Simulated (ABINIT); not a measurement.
## AlP (P6_3mc): G0W0 in ABINIT against the wavefunction cutoff in GW

Wanted: the cheapest wavefunction cutoff in GW that holds the gap of AlP (P6_3mc).

Program: ABINIT 10.8.3. Level of theory: LDA and many-body steps on it, plane waves. Results are calculated unless marked as measured.

## Step 1: The starting structure

The structure is hexagonal, space group P6_3mc (No. 186). Conventional cell: a = 3.863 Å, b = 3.863 Å, c = 6.341 Å, α = 90.00°, β = 90.00°, γ = 120.00°. Nearest to Al lie 4 P at 2.37 to 2.38 Å. Nearest to P lie 4 Al at 2.37 to 2.38 Å. Farther neighbours are not listed.

As a file:

```cif
data_structure
_symmetry_space_group_name_H-M 'P 1'
_symmetry_Int_Tables_number 1
_cell_length_a 3.8635
_cell_length_b 3.8635
_cell_length_c 6.3414
_cell_angle_alpha 90.000
_cell_angle_beta 90.000
_cell_angle_gamma 120.000
_cell_volume 81.97
loop_
_atom_site_label
_atom_site_type_symbol
_atom_site_fract_x
_atom_site_fract_y
_atom_site_fract_z
_atom_site_occupancy
Al1 Al 0.33333 0.66667 0.00007 1
Al2 Al 0.66667 0.33333 0.50007 1
P3 P 0.33333 0.66667 0.37493 1
P4 P 0.66667 0.33333 0.87493 1
```

The cell and positions are those that the Materials Project relaxed with its own functionals (PBE, PBE+U or r2SCAN), kept fixed. This is not the form that AlP usually takes at ambient conditions.

## Step 2: Screening, 3×3×2 mesh, 55 bands, screening to 106.1 eV

This step: ABINIT 10.8.3; RPA screening on LDA, plane waves, norm-conserving pseudopotentials.

The RPA dielectric matrix is built and inverted for each q.

run.abi reads:

```
acell 3*1.0 Angstrom
rprim 
  3.863482788917 0.000000000021 0.000000000000
  -1.931741394477 3.345874242275 0.000000000000
  0.000000000000 0.000000000000 6.341443150000
ntypat 2
znucl 13 15
natom 4
typat 1 1 2 2
xred 
  0.333333333333 0.666666666667 0.000069000000
  0.666666666667 0.333333333333 0.500069000000
  0.333333333333 0.666666666667 0.374931000000
  0.666666666667 0.333333333333 0.874931000000
pp_dirpath "pseudos"
pseudos "Al.upf, P.upf"
ecut 18
ngkpt 3 3 2
nshiftk 1
shiftk 0 0 0
kptopt 1
chksymbreak 0
istwfk *1
occopt 1
irdwfk 1
optdriver 3
nband 55
ecuteps 3.9
inclvkb 2
awtr 1
symchi 1
ecutwfn 5.4
indata_prefix "in"
outdata_prefix "out"
tmpdata_prefix "tmp"
```

Command:

```sh
OMP_NUM_THREADS=1 mpirun -n 4 abinit run.abi > log
```

Log:

```text
.Version 10.8.3 of ABINIT. v10.8.2 released Aug 2026.

 Symmetries : space group P6_3 m c (#186); Bravais hP (primitive hexag.)
[... echo of the input left out ...]
== DATASET  1 ==================================================================
-   mpi_nproc: 4, omp_nthreads: 1 (-1 if OMP is not activated)

--- !DatasetInfo
iteration_state: {dtset: 1, }
dimensions: {natom: 4, nkpt: 6, mband: 55, nsppol: 1, nspinor: 1, nspden: 1, mpw: 342, }
cutoff_energies: {ecut:   5.4, pawecutdg:  -1.0, }
electrons: {nelect:   1.60000000E+01, charge:   0.00000000E+00, occopt:   1.00000000E+00, tsmear:   1.00000000E-02, }

 SCREENING: Calculation of the susceptibility and dielectric matrices

 Based on a program developped by R.W. Godby, V. Olevano, G. Onida, and L. Reining.
 Incorporated in ABINIT by V. Olevano, G.-M. Rignanese, and M. Torrent.
.Using double precision arithmetic ; gwpc =  8

[... cell and pseudopotentials left out ...]
--------------------------------------------------------------------------------

 ==== K-mesh for the wavefunctions ====
 Number of points in the irreducible wedge :     6
[... list of points left out ...]
 Together with 12 symmetry operations and time-reversal symmetry
 yields    18 points in the full Brillouin Zone.

 ==== Q-mesh for the screening function ====
 Number of points in the irreducible wedge :     6
[... list of points left out ...]
 Together with 12 symmetry operations and time-reversal symmetry
 yields    18 points in the full Brillouin Zone.

 setmesh: FFT mesh size selected  =    12x   12x   24
          total number of points  =         3456

 vcoul_init : cutoff-mode = AUXILIARY_FUNCTION
 q-points for optical limit:   1
     1)      0.000010    0.000020    0.000030

- screening: taking advantage of time-reversal symmetry
- Maximum band index for partially occupied states nbvw = 8
- Remaining bands to be divided among processors   nbcw = 47
- Number of bands treated by each node ~11

 Number of electrons calculated from density =   15.9811; Expected =   16.0000
 average of density, n =  0.028889
 r_s =    2.0217
 omega_plasma =   16.3954 [eV]

 calculating chi0 at frequencies [eV] :
  1    0.000000E+00    0.000000E+00
  2    0.000000E+00    1.639540E+01

--------------------------------------------------------------------------------
  q-point number  1        q = ( 0.000000, 0.000000, 0.000000) [r.l.u.]
--------------------------------------------------------------------------------
[... chi0 elements left out ...]
 For q-point:  0.000010 0.000020 0.000030
  dielectric constant =  11.9580
  dielectric constant without local fields =  13.7473

  Average fulfillment of the sum rule on Im[epsilon] for q-point    1 :     66.69  [%]
[... wings left out ...]
  q-point number  2        q = ( 0.333333, 0.000000, 0.000000) [r.l.u.]
--------------------------------------------------------------------------------
[... chi0 elements left out ...]
  Average fulfillment of the sum rule on Im[epsilon] for q-point    2 :     73.84  [%]

 [... 4 further q-points ...]
```

Run time: 2.4 s. Hardware: 4 MPI ranks of Arm Neoverse V2, shared host; peak memory 0.07 GiB; 9.5 s of CPU time.

This step gave:

| Item | Value |
| --- | --- |
| ε∞ with local fields, on this mesh, along the program's q direction | 11.96 |
| the same without local fields | 13.75 |
| plasma frequency | 16.40 eV |
| plane waves in the screening matrix | 197 |

Local fields lower ε∞ by 13 %. On a Γ-centred mesh this coarse the value itself is usually too large, while a short band sum pulls it down.

## Step 3: 5.4 Ha

This step: G0W0 on LDA, plane waves, norm-conserving pseudopotentials.

run.abi, as its differences from that of step 2:

```diff
@@ -25,8 +25,17 @@
 irdwfk 1
-optdriver 3
+optdriver 4
 nband 55
+gwcalctyp 0
+ecutsigx 5.4
+symsigma 1
+nkptgw 2
+kptgw 
+  0.0000000000 0.0000000000 0.0000000000
+  0.3333333333 0.3333333333 0.0000000000
+bdgw 
+  7 10
+  6 11
 ecuteps 3.9
-inclvkb 2
-awtr 1
-symchi 1
+irdscr 1
+ppmodel 1
 ecutwfn 5.4
```

Log:

```text
.Version 10.8.3 of ABINIT. v10.8.2 released Aug 2026.

 Symmetries : space group P6_3 m c (#186); Bravais hP (primitive hexag.)
[... echo of the input left out ...]
== DATASET  1 ==================================================================
-   mpi_nproc: 4, omp_nthreads: 1 (-1 if OMP is not activated)

--- !DatasetInfo
iteration_state: {dtset: 1, }
dimensions: {natom: 4, nkpt: 6, mband: 55, nsppol: 1, nspinor: 1, nspden: 1, mpw: 342, }
cutoff_energies: {ecut:   5.4, pawecutdg:  -1.0, }
electrons: {nelect:   1.60000000E+01, charge:   0.00000000E+00, occopt:   1.00000000E+00, tsmear:   1.00000000E-02, }

 SIGMA: Calculation of the GW corrections

 Based on a program developped by R.W. Godby, V. Olevano, G. Onida, and L. Reining.
 Incorporated in ABINIT by V. Olevano, G.-M. Rignanese, and M. Torrent.
.Using double precision arithmetic ; gwpc =  8

[... cell and pseudopotentials left out ...]
--------------------------------------------------------------------------------

 ==== K-mesh for the wavefunctions ====
 Number of points in the irreducible wedge :     6
[... list of points left out ...]
 Together with 12 symmetry operations and time-reversal symmetry
 yields    18 points in the full Brillouin Zone.

 ==== Q-mesh for screening function ====
 Number of points in the irreducible wedge :     6
[... list of points left out ...]
 Together with 12 symmetry operations and time-reversal symmetry
 yields    18 points in the full Brillouin Zone.

 vcoul_init : cutoff-mode = AUXILIARY_FUNCTION
 q-points for optical limit:   1
     1)      0.000010    0.000020    0.000030
 setmesh: FFT mesh size selected  =    18x   18x   30
          total number of points  =         9720

 Number of electrons calculated from density =   15.9811; Expected =   16.0000
 average of density, n =  0.028889
 r_s =    2.0217
 omega_plasma =   16.3954 [eV]

 === KS Band Gaps ===
  >>>> For spin  1
   Minimum direct gap =   2.2566 [eV], located at k-point      :   0.0000  0.0000  0.0000
   Fundamental gap    =   2.1020 [eV], Top of valence bands at :   0.0000  0.0000  0.0000
                                       Bottom of conduction at :   0.3333  0.3333  0.0000
 SIGMA fundamental parameters:
 PLASMON POLE MODEL  1
 number of plane-waves for SigmaX                  313
 number of plane-waves for SigmaC and W            197
 number of plane-waves for wavefunctions           313
 number of bands                                    55
 number of independent spin polarizations            1
 number of spinorial components                      1
 number of k-points in IBZ                           6
 number of q-points in IBZ                           6
 number of symmetry operations                      12
 number of k-points in BZ                           18
 number of q-points in BZ                           18
 number of frequencies for dSigma/dE                 9
 frequency step for dSigma/dE [eV]                0.25
 number of omega for Sigma on real axis              0
 max omega for Sigma on real axis  [eV]           0.00
 zcut for avoiding poles [eV]                     0.10

 EPSILON^-1 parameters (SCR file):
 dimension of the eps^-1 matrix on file            197
 dimension of the eps^-1 matrix used               197
 number of plane-waves for wavefunctions           313
 number of bands                                    55
 number of q-points in IBZ                           6
 number of frequencies                               2
 number of real frequencies                          1
 number of imag frequencies                          1

 matrix elements of self-energy operator (all in [eV])

 Perturbative Calculation

--- !SelfEnergy_ee
iteration_state: {dtset: 1, }
kpoint     : [   0.000,    0.000,    0.000, ]
spin       : 1
KS_gap     :    2.257
QP_gap     :    3.150
Delta_QP_KS:    0.893
data: !SigmaeeData |
     Band     E0 <VxcDFT>   SigX SigC(E0)      Z dSigC/dE  Sig(E)    E-E0       E
        7   4.125 -11.841 -14.079   2.018   0.772  -0.296 -12.011  -0.170   3.955
        8   4.125 -11.841 -14.079   2.018   0.772  -0.296 -12.011  -0.170   3.955
        9   6.382  -9.533  -5.036  -3.581   0.789  -0.267  -8.810   0.723   7.105
       10   7.173 -10.015  -5.351  -3.751   0.786  -0.273  -9.298   0.717   7.890

--- !SelfEnergy_ee
iteration_state: {dtset: 1, }
kpoint     : [   0.333,    0.333,    0.000, ]
spin       : 1
KS_gap     :    4.560
QP_gap     :    5.432
Delta_QP_KS:    0.872
data: !SigmaeeData |
     Band     E0 <VxcDFT>   SigX SigC(E0)      Z dSigC/dE  Sig(E)    E-E0       E
        6   1.501 -10.555 -13.330   2.434   0.764  -0.308 -10.816  -0.261   1.240
        7   1.501 -10.555 -13.330   2.434   0.764  -0.308 -10.816  -0.261   1.240
        8   1.667 -10.628 -13.406   2.393   0.766  -0.305 -10.923  -0.295   1.373
        9   6.227  -8.285  -4.197  -3.367   0.800  -0.249  -7.708   0.577   6.805
       10  10.133 -10.674  -5.424  -4.145   0.767  -0.304  -9.827   0.847  10.980
       11  10.133 -10.674  -5.424  -4.145   0.767  -0.304  -9.827   0.847  10.980

== END DATASET(S) ==============================================================
================================================================================

 -outvars: echo values of variables after computation  --------
           etotal      0.0000000000E+00
            nband          55
             nkpt           6
          spgroup         186
 [... the other variables as echoed above ...]

 Calculation completed.
```

Elapsed: 3.2 s, on 4 MPI ranks; peak memory 0.29 GiB; 13 s of CPU time.

Numbers from this step:

* G0W0 gap on the points computed: 2.850 eV
* starting gap on the mesh: 2.102 eV
* k of the valence top: 0, 0, 0
* k of the conduction bottom: 0.3333, 0.3333, 0
* Z at the valence top: 0.772
* Z at the conduction bottom: 0.8
* least direct G0W0 gap on the computed points: 3.150 eV

## Step 4: Screening, 3×3×2 mesh, 55 bands, screening to 106.1 eV

This step: RPA screening on LDA, plane waves, norm-conserving pseudopotentials.

run.abi, as its differences from that of step 3:

```diff
@@ -25,18 +25,9 @@
 irdwfk 1
-optdriver 4
+optdriver 3
 nband 55
-gwcalctyp 0
-ecutsigx 5.4
-symsigma 1
-nkptgw 2
-kptgw 
-  0.0000000000 0.0000000000 0.0000000000
-  0.3333333333 0.3333333333 0.0000000000
-bdgw 
-  7 10
-  6 11
 ecuteps 3.9
-irdscr 1
-ppmodel 1
-ecutwfn 5.4
+inclvkb 2
+awtr 1
+symchi 1
+ecutwfn 9
 indata_prefix "in"
```

Log:

```text
.Version 10.8.3 of ABINIT. v10.8.2 released Aug 2026.

 Symmetries : space group P6_3 m c (#186); Bravais hP (primitive hexag.)
[... echo of the input left out ...]
== DATASET  1 ==================================================================
-   mpi_nproc: 4, omp_nthreads: 1 (-1 if OMP is not activated)

--- !DatasetInfo
iteration_state: {dtset: 1, }
dimensions: {natom: 4, nkpt: 6, mband: 55, nsppol: 1, nspinor: 1, nspden: 1, mpw: 756, }
cutoff_energies: {ecut:   9.0, pawecutdg:  -1.0, }
electrons: {nelect:   1.60000000E+01, charge:   0.00000000E+00, occopt:   1.00000000E+00, tsmear:   1.00000000E-02, }

 SCREENING: Calculation of the susceptibility and dielectric matrices

 Based on a program developped by R.W. Godby, V. Olevano, G. Onida, and L. Reining.
 Incorporated in ABINIT by V. Olevano, G.-M. Rignanese, and M. Torrent.
.Using double precision arithmetic ; gwpc =  8

[... cell and pseudopotentials left out ...]
--------------------------------------------------------------------------------

 ==== K-mesh for the wavefunctions ====
 Number of points in the irreducible wedge :     6
[... list of points left out ...]
 Together with 12 symmetry operations and time-reversal symmetry
 yields    18 points in the full Brillouin Zone.

 ==== Q-mesh for the screening function ====
 Number of points in the irreducible wedge :     6
[... list of points left out ...]
 Together with 12 symmetry operations and time-reversal symmetry
 yields    18 points in the full Brillouin Zone.

 setmesh: FFT mesh size selected  =    15x   15x   30
          total number of points  =         6750

 vcoul_init : cutoff-mode = AUXILIARY_FUNCTION
 q-points for optical limit:   1
     1)      0.000010    0.000020    0.000030

- screening: taking advantage of time-reversal symmetry
- Maximum band index for partially occupied states nbvw = 8
- Remaining bands to be divided among processors   nbcw = 47
- Number of bands treated by each node ~11

 Number of electrons calculated from density =   15.9976; Expected =   16.0000
 average of density, n =  0.028919
 r_s =    2.0210
 omega_plasma =   16.4039 [eV]

 calculating chi0 at frequencies [eV] :
  1    0.000000E+00    0.000000E+00
  2    0.000000E+00    1.640388E+01

--------------------------------------------------------------------------------
  q-point number  1        q = ( 0.000000, 0.000000, 0.000000) [r.l.u.]
--------------------------------------------------------------------------------
[... chi0 elements left out ...]
 For q-point:  0.000010 0.000020 0.000030
  dielectric constant =  11.8759
  dielectric constant without local fields =  13.6224

  Average fulfillment of the sum rule on Im[epsilon] for q-point    1 :     66.89  [%]
[... wings left out ...]
  q-point number  2        q = ( 0.333333, 0.000000, 0.000000) [r.l.u.]
--------------------------------------------------------------------------------
[... chi0 elements left out ...]
  Average fulfillment of the sum rule on Im[epsilon] for q-point    2 :     74.01  [%]

 [... 4 further q-points ...]
```

Wall time 2.8 s (4 MPI ranks); peak memory 0.08 GiB; 11 s of CPU time.

Numbers from this step:

```yaml
eps_infinity_with_local_fields_on_this_mesh_along_the_program_s_q_direction: 11.88
the_same_without_local_fields: 13.62
plasma_frequency: 16.40 eV
plane_waves_in_the_screening_matrix: 197
```

## Step 5: 9 Ha

The self-energy is evaluated for the states that the input lists, and the levels follow from it, in one-shot runs by the linearised quasiparticle equation.

This step: G0W0 on LDA, plane waves, norm-conserving pseudopotentials.

run.abi, as its differences from that of step 4:

```diff
@@ -25,8 +25,17 @@
 irdwfk 1
-optdriver 3
+optdriver 4
 nband 55
+gwcalctyp 0
+ecutsigx 9
+symsigma 1
+nkptgw 2
+kptgw 
+  0.0000000000 0.0000000000 0.0000000000
+  0.3333333333 0.3333333333 0.0000000000
+bdgw 
+  7 10
+  6 11
 ecuteps 3.9
-inclvkb 2
-awtr 1
-symchi 1
+irdscr 1
+ppmodel 1
 ecutwfn 9
```

Log:

```text
.Version 10.8.3 of ABINIT. v10.8.2 released Aug 2026.

 Symmetries : space group P6_3 m c (#186); Bravais hP (primitive hexag.)
[... echo of the input left out ...]
== DATASET  1 ==================================================================
-   mpi_nproc: 4, omp_nthreads: 1 (-1 if OMP is not activated)

--- !DatasetInfo
iteration_state: {dtset: 1, }
dimensions: {natom: 4, nkpt: 6, mband: 55, nsppol: 1, nspinor: 1, nspden: 1, mpw: 756, }
cutoff_energies: {ecut:   9.0, pawecutdg:  -1.0, }
electrons: {nelect:   1.60000000E+01, charge:   0.00000000E+00, occopt:   1.00000000E+00, tsmear:   1.00000000E-02, }

 SIGMA: Calculation of the GW corrections

 Based on a program developped by R.W. Godby, V. Olevano, G. Onida, and L. Reining.
 Incorporated in ABINIT by V. Olevano, G.-M. Rignanese, and M. Torrent.
.Using double precision arithmetic ; gwpc =  8

[... cell and pseudopotentials left out ...]
--------------------------------------------------------------------------------

 ==== K-mesh for the wavefunctions ====
 Number of points in the irreducible wedge :     6
[... list of points left out ...]
 Together with 12 symmetry operations and time-reversal symmetry
 yields    18 points in the full Brillouin Zone.

 ==== Q-mesh for screening function ====
 Number of points in the irreducible wedge :     6
[... list of points left out ...]
 Together with 12 symmetry operations and time-reversal symmetry
 yields    18 points in the full Brillouin Zone.

 vcoul_init : cutoff-mode = AUXILIARY_FUNCTION
 q-points for optical limit:   1
     1)      0.000010    0.000020    0.000030
 setmesh: FFT mesh size selected  =    18x   18x   36
          total number of points  =        11664

 Number of electrons calculated from density =   15.9976; Expected =   16.0000
[...]
number of omega for Sigma on real axis              0
 max omega for Sigma on real axis  [eV]           0.00
 zcut for avoiding poles [eV]                     0.10

 EPSILON^-1 parameters (SCR file):
 dimension of the eps^-1 matrix on file            197
 dimension of the eps^-1 matrix used               197
 number of plane-waves for wavefunctions           701
 number of bands                                    55
 number of q-points in IBZ                           6
 number of frequencies                               2
 number of real frequencies                          1
 number of imag frequencies                          1

 matrix elements of self-energy operator (all in [eV])

 Perturbative Calculation

--- !SelfEnergy_ee
iteration_state: {dtset: 1, }
kpoint     : [   0.000,    0.000,    0.000, ]
spin       : 1
KS_gap     :    2.257
QP_gap     :    3.167
Delta_QP_KS:    0.911
data: !SigmaeeData |
     Band     E0 <VxcDFT>   SigX SigC(E0)      Z dSigC/dE  Sig(E)    E-E0       E
        7   4.125 -11.857 -14.112   2.004   0.771  -0.297 -12.051  -0.194   3.932
        8   4.125 -11.857 -14.112   2.004   0.771  -0.297 -12.051  -0.194   3.932
        9   6.382  -9.602  -5.096  -3.596   0.788  -0.269  -8.885   0.717   7.099
[...]
--- !SelfEnergy_ee
iteration_state: {dtset: 1, }
kpoint     : [   0.333,    0.333,    0.000, ]
spin       : 1
KS_gap     :    4.560
QP_gap     :    5.442
Delta_QP_KS:    0.883
data: !SigmaeeData |
     Band     E0 <VxcDFT>   SigX SigC(E0)      Z dSigC/dE  Sig(E)    E-E0       E
[...]
10  10.133 -10.697  -5.453  -4.178   0.766  -0.306  -9.880   0.817  10.950
       11  10.133 -10.697  -5.453  -4.178   0.766  -0.306  -9.880   0.817  10.950

== END DATASET(S) ==============================================================
================================================================================

 -outvars: echo values of variables after computation  --------
           etotal      0.0000000000E+00
            nband          55
             nkpt           6
          spgroup         186
 [... the other variables as echoed above ...]

 Calculation completed.
```

It took 3.3 s on 4 MPI ranks; peak memory 0.32 GiB; 13 s of CPU time.

This step gave:

- G0W0 gap on the points computed: 2.866 eV
- starting gap on the mesh: 2.102 eV
- k of the valence top: 0, 0, 0
- k of the conduction bottom: 0.3333, 0.3333, 0
- Z at the valence top: 0.771
- Z at the conduction bottom: 0.8
- least direct G0W0 gap on the computed points: 3.167 eV

The gap on the mesh goes from 2.10 eV to 2.87 eV, a correction of +0.76 eV.

(Continued in part 2 of 2.)

[Paths, hosts, dates, memory and timing lines, banners, echoed tables and standing remarks are left out of the program output.]

[Logs are printed without paths, hosts, clocks, repeated set-up lines and the standing remarks that a program may print on its own settings, such as how far it seeks lower states.]

[Runs of the session that timed out or met a known fault of the program may be left out.]

[Hosts, paths, dates, database ids (printed as entryN), source tags and the programs' standing remarks are cut or masked in the printed files.]

[G0W0 gaps are taken among the corrected bands and points alone; a level outside them can change the order at an edge.]

[Where the unnamed code stands beside ABINIT at settings called matched, ABINIT's density can come from a denser mesh and the files from another edition; pairs whose starting gaps differed by over 0.03 eV were left out, so agreement reads better than it is.]
